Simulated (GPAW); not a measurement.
Consider LiAl3 (Pm-3m).

```xyz
4
Lattice="3.9958 0.0000 0.0000 0.0000 3.9958 0.0000 0.0000 0.0000 3.9958" Properties=species:S:1:pos:R:3 pbc="T T T"
Al    0.0000    1.9979    1.9979
Al    1.9979    0.0000    1.9979
Al    1.9979    1.9979    0.0000
Li    0.0000    0.0000    0.0000
```

Absorber: atom 1, with 1 Li at 2.83 Å, 7 Al at 2.83 Å, 3 Li at 2.83 Å and 1 Al at 2.83 Å (cuboctahedral, site symmetry 4/mmm). Method: GPAW, LDA, excited-electron core hole (neutral cell), 16-atom cell with 6.9 Å between holes, 6×6×6 k points, dipole transitions, Gaussian full width 0.9 eV up to 4 eV, rising linearly to 3.5 eV at 25 eV.

Where do the maxima of the Al K edge fall?

Main maxima up to 24 eV above the zero (height): 0.9 eV (0.86), 4.3 eV (1.19), 6.7 eV (1.41) and 13.3 eV (1.16). A K edge sees empty p states on the absorber. The total-energy difference is 1563.31 eV. One term is added: -13.88 eV, since the hole is spin-paired here and a spin-polarised one costs that much less in the free atom (computed apart). The photon energy is then 1549.43 eV. The tabulated edge of the element is 1559 eV. The functional leaves an error in such absolute values: in the free atom LDA prices this hole 7.2 eV below PBE (computed apart), and PBE is itself good to a few eV.

The Al K spectrum (energy from the lowest empty level; intensity scaled to a mean of 1 over the first 20 eV):

```
E (eV)  intensity
 -2.00       0.00
 -1.25       0.00
 -0.50       0.08
  0.25       0.65
  1.00       0.86
  1.75       0.86
  2.50       0.95
  3.25       0.98
  4.00       1.16
  4.75       1.14
  5.50       1.30
  6.25       1.38
  7.00       1.40
  7.75       1.25
  8.50       1.10
  9.25       0.98
 10.00       0.94
 10.75       0.93
 11.50       0.98
 12.25       1.08
 13.00       1.16
 13.75       1.14
 14.50       1.06
 15.25       1.01
 16.00       0.94
 16.75       0.86
 17.50       0.77
 18.25       0.69
 19.00       0.64
 19.75       0.60
 20.50       0.59
 21.25       0.59
 22.00       0.58
 22.75       0.56
 23.50       0.53
 24.25       0.50
 25.00       0.47
 25.75       0.46
 26.50       0.46
 27.25       0.46
 28.00       0.46
 28.75       0.46
 29.50       0.49
```

Lifetime broadening is put in by hand, and intensities beyond about 20 eV depend on it and on the partial waves; weight that the partial waves miss at high energy is lost. The structure is a computed Materials Project entry and may be a hypothetical form.

Run times and hardware (GPAW, LDA, LiAl3, cutoff 500 eV), all on 4 MPI ranks of Arm Neoverse V2, shared host:

| run | atoms | k-mesh | spectrum's k-mesh | empty bands | core hole | wall time |
| --- | --- | --- | --- | --- | --- | --- |
| SCF | 4 | 6×6×6 | – | – | – | 4 s |
| core-level spectrum | 16 | 5×5×5 | 6×6×6 | 154 | XCH | 6.7 min |

[Banner, clock and machine lines of the logs are left out without a mark of their own.]

[Logs are printed without paths, hosts, clocks, repeated set-up lines and the standing remarks that a program may print on its own settings, such as how far it seeks lower states.]

[Hosts, paths, dates, database ids (printed as entryN), source tags and the programs' standing remarks are cut or masked in the printed files.]

[Lists of maxima count a maximum above −3 eV only where it reaches 4 % of the highest in the window and stands out from its surroundings by 2 % of it (1.5 % where it reaches 55 %); shoulders and weaker maxima are passed over, and of the rest the first, up to two pre-edge ones and the few strongest are named.]
